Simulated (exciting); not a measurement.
# TlF: the Tl L₃ edge from the Bethe–Salpeter equation, part 3 of 3

Aim: the Tl L₃ absorption edge of TlF with the electron–hole interaction treated explicitly, and what each term of the kernel does.

exciting sodium; X-ray absorption, core-level Bethe-Salpeter equation, exchange and statically screened direct term, Tamm-Dancoff, all-electron LAPW+lo LDA.

So far. Step 5 (Independent particles): Maxima (height): 14.3 eV (0.88); the curve is highest at the end of the window. Against the singlet run the r.m.s. difference is 30 %. Moving the earlier curve by +3.8 eV leaves 9 %. The highest maximum lies at 14.3 eV (0.88), against 10.7 eV (1.00). Step 6 (Exchange alone): Maxima (height): 14.3 eV (0.88); the curve is highest at the end of the window. The spectrum is that of the independent-particle run within 1 %.

The database entry behind the starting cell is an old determination (1935), so it need not match the best structure at ambient conditions.

### Step 7. Coarser mesh

Changed against the first singlet run: k mesh from 4×4×4 to 2×2×2.

The input, input.xml:

```
<input>
  <title>TlF</title>
  <structure speciespath="." autormt="false" epslat="1.0e-5">
    <crystal>
      <basevect>0.0000000000 5.1920225265 5.7447674178</basevect>
      <basevect>4.8943906619 0.0000000000 5.7447674178</basevect>
      <basevect>4.8943906619 5.1920225265 0.0000000000</basevect>
    </crystal>
    <species speciesfile="Tl.xml" rmt="2.300">
      <atom coord="0.0000000000 0.0000000000 0.0000000000"/>
    </species>
    <species speciesfile="F.xml" rmt="2.300">
      <atom coord="0.5000000000 0.5000000000 0.5000000000"/>
    </species>
  </structure>
  <groundstate do="skip" xctype="LDA_PW" ngridk="4 4 4" rgkmax="7" gmaxvr="14" nempty="8" swidth="0.001" maxscl="100" epsengy="1e-5"/>
  <xs xstype="BSE" ngridk="2 2 2" ngridq="2 2 2" vkloff="0.097 0.273 0.493" rgkmax="7" nempty="21" gqmax="3" lmaxapwwf="5" lmaxemat="3" broad="0.10400" tevout="true">
    <energywindow intv="459.796 461.413" points="439"/>
    <screening screentype="full" nempty="39"/>
    <BSE xas="true" xasspecies="1" xasatom="1" xasedge="L3" bsetype="singlet" nstlxas="1 17"/>
    <qpointset>
      <qpoint>0 0 0</qpoint>
    </qpointset>
    <plan>
      <doonly task="xsgeneigvec"/>
      <doonly task="writepmatxs"/>
      <doonly task="scrgeneigvec"/>
      <doonly task="scrwritepmat"/>
      <doonly task="screen"/>
      <doonly task="scrcoulint"/>
    </plan>
  </xs>
</input>
```

The input, input.xml for the exchange start (cutoff and plan only):

```
  gqmax="2"
  <plan>
    <doonly task="exccoulint"/>
  </plan>
```

The input, input.xml for the last start (plan only):

```
  <plan>
    <doonly task="bse"/>
  </plan>
```

Started as:

```console
$ OMP_NUM_THREADS=1 mpirun -n 2 exciting
$ OMP_NUM_THREADS=1 mpirun -n 2 exciting
$ OMP_NUM_THREADS=2 exciting
```

Numbers of over 12 decimals in the logs are rounded to 6 here.

The program printed:

```text
| EXCITING SODIUM started for task xsgeneigvec ( 301)                          =
One-shot GS runs for BSE calculations
One-shot GS runs for k+qmt/2 grids
Info(xsgeneigvec): Generating eigenvectors for Q-point      1
Info(xsgeneigvec): Generation of eigenvectors finished
| EXCITING SODIUM started for task writepmatxs ( 320)                          =
Info(writepmatxs): Momentum matrix elements finished
| EXCITING SODIUM started for task scrgeneigvec ( 401)                         =
One-shot GS runs for BSE calculations
One-shot GS runs for k+qmt/2 grids
[...]
Info(setup_bse_block): Setting up RR part of hamiltonian
Info(setup_bse_block): Singlet spin state
Info(bse): Diagonalizing RR Hamiltonian (TDA)
Info(bse): Invoking Lapack routine ZHEEVR
       544 eigen solutions found in the interval:
         i1=       1 i2=     544
Info(bse): Writing excition energies and oscillator strengths to text file.
Info(makespectrum_dist): Making spectrum using formula for coupling with time reversed AR basis.
Info(makespectrum_dist): Using formalism for vanishing momentum transfer.
Info(writederived): Writing quantities derived from the macroscopic dielectric function.
Info(bselauncher): Spectrum finished for iqmt=  1
Info(bselauncher): All done for BSE type singlet
```

Elapsed: 3.3 min, on 2 MPI ranks of Intel Xeon at 2.50GHz (Skylake/Cascade Lake), shared host.

Wall time by task: xsgeneigvec 9.1 s, writepmatxs 8.9 s, scrgeneigvec 3 s, scrwritepmat 5 s, screen 25 s, scrcoulint 21 s, exccoulint 2 min, bse 3.1 s.

These settings are cheaper. Against the singlet run the r.m.s. difference is 3 %. The highest maximum lies at 11.3 eV (0.98), against 10.7 eV (1.00). The first bright state moves from 1.60 to 0.21 eV. The lowest bare transition of this run lies at 1.24 eV, against 0.41. A coarse mesh samples few band energies, and it inflates the long-range part of the attraction.

```tsv
E (eV)	first run	this run
-12.0	0.03	0.03
-11.0	0.04	0.04
-10.0	0.04	0.04
-9.0	0.05	0.05
-8.0	0.05	0.05
-7.0	0.06	0.06
-6.0	0.07	0.07
-5.0	0.08	0.08
-4.0	0.09	0.09
-3.0	0.11	0.11
-2.0	0.13	0.14
-1.0	0.16	0.17
0.0	0.21	0.21
1.0	0.26	0.26
2.0	0.31	0.32
3.0	0.37	0.37
4.0	0.43	0.42
5.0	0.50	0.48
6.0	0.59	0.57
7.0	0.70	0.69
8.0	0.82	0.81
9.0	0.92	0.91
10.0	0.98	0.96
11.0	1.00	0.98
12.0	0.97	0.98
13.0	0.91	0.94
14.0	0.85	0.89
15.0	0.79	0.82
16.0	0.74	0.76
17.0	0.71	0.73
18.0	0.71	0.74
19.0	0.72	0.76
20.0	0.72	0.76
```

### Step 8. The levels of theory side by side

```tsv
level	curve passes 0.15 (eV)	highest maximum (eV)	its height
IP	1.5	14.3	0.88
RPA	1.5	14.3	0.88
singlet	-1.4	10.7	1.00
```

```tsv
E (eV)	IP	RPA	singlet
-12.0	0.03	0.03	0.03
-11.0	0.03	0.03	0.04
-10.0	0.03	0.03	0.04
-9.0	0.03	0.03	0.05
-8.0	0.04	0.04	0.05
-7.0	0.04	0.04	0.06
-6.0	0.04	0.04	0.07
-5.0	0.05	0.05	0.08
-4.0	0.06	0.06	0.09
-3.0	0.07	0.07	0.11
-2.0	0.08	0.08	0.13
-1.0	0.09	0.09	0.16
0.0	0.11	0.11	0.21
1.0	0.14	0.14	0.26
2.0	0.17	0.17	0.31
3.0	0.20	0.20	0.37
4.0	0.23	0.23	0.43
5.0	0.26	0.26	0.50
6.0	0.31	0.31	0.59
7.0	0.36	0.36	0.70
8.0	0.44	0.44	0.82
9.0	0.53	0.53	0.92
10.0	0.63	0.63	0.98
11.0	0.73	0.73	1.00
12.0	0.81	0.81	0.97
13.0	0.86	0.86	0.91
14.0	0.88	0.88	0.85
15.0	0.88	0.88	0.79
16.0	0.86	0.86	0.74
17.0	0.83	0.83	0.71
18.0	0.81	0.81	0.71
19.0	0.81	0.81	0.72
20.0	0.85	0.85	0.72
```

### Step 9. Summary of results

```yaml
absorber_and_edge: Tl L₃, atom 1
surroundings: 2 F at 2.59 Å, 2 F at 2.75 Å and 2 F at 3.04 Å (distorted octahedral, site symmetry mmm)
first_bright_state: 1.60 eV from the Kohn–Sham onset, on this mesh
highest_maximum: 10.7 eV
cost_of_the_bse_run: 37 min on 2 MPI ranks of Intel Xeon at 2.50GHz (Skylake/Cascade Lake), shared host; the last task ran on as many threads
```

What this shows: Is a core exciton bound? No bright one: the first bright state (over 5 % of the brightest) lies at 1.60 eV from the Kohn–Sham onset and at 1.19 eV from the lowest bare transition of its own mesh; weaker or dark states reach down to -0.87 eV. Exchange alone changes the independent-particle spectrum by 0.0 % r.m.s. A mesh of 64 points doesn't converge binding energies, and fine structure above the first lines is partly noise of the mesh. The kernel cutoff is low for a compact core orbital, so the effect of exchange is a lower bound. The zero comes from the unshifted 4×4×4 ground-state mesh; it is exact only where the band minimum lies on that mesh. The conduction states carry no spin here, so the exchange coupling to the spinor core hole is only partly held. This core level is treated alone, with no coupling to its spin–orbit partner. The Kohn–Sham onset, 12524 eV, is no photon energy (tabulated edge of the element: 12658 eV): the scale needs a rigid shift. Bands and screening come from semilocal DFT, whose small gap overscreens. Vibrations and energy-dependent lifetimes are left out. The structure is a published determination, not relaxed.

[Banner, clock and machine lines of the logs are left out without a mark of their own.]

[Logs are printed without paths, hosts, clocks, repeated set-up lines and the standing remarks that a program may print on its own settings, such as how far it seeks lower states.]

[Hosts, paths, dates, database ids (printed as entryN), source tags and the programs' standing remarks are cut or masked in the printed files.]
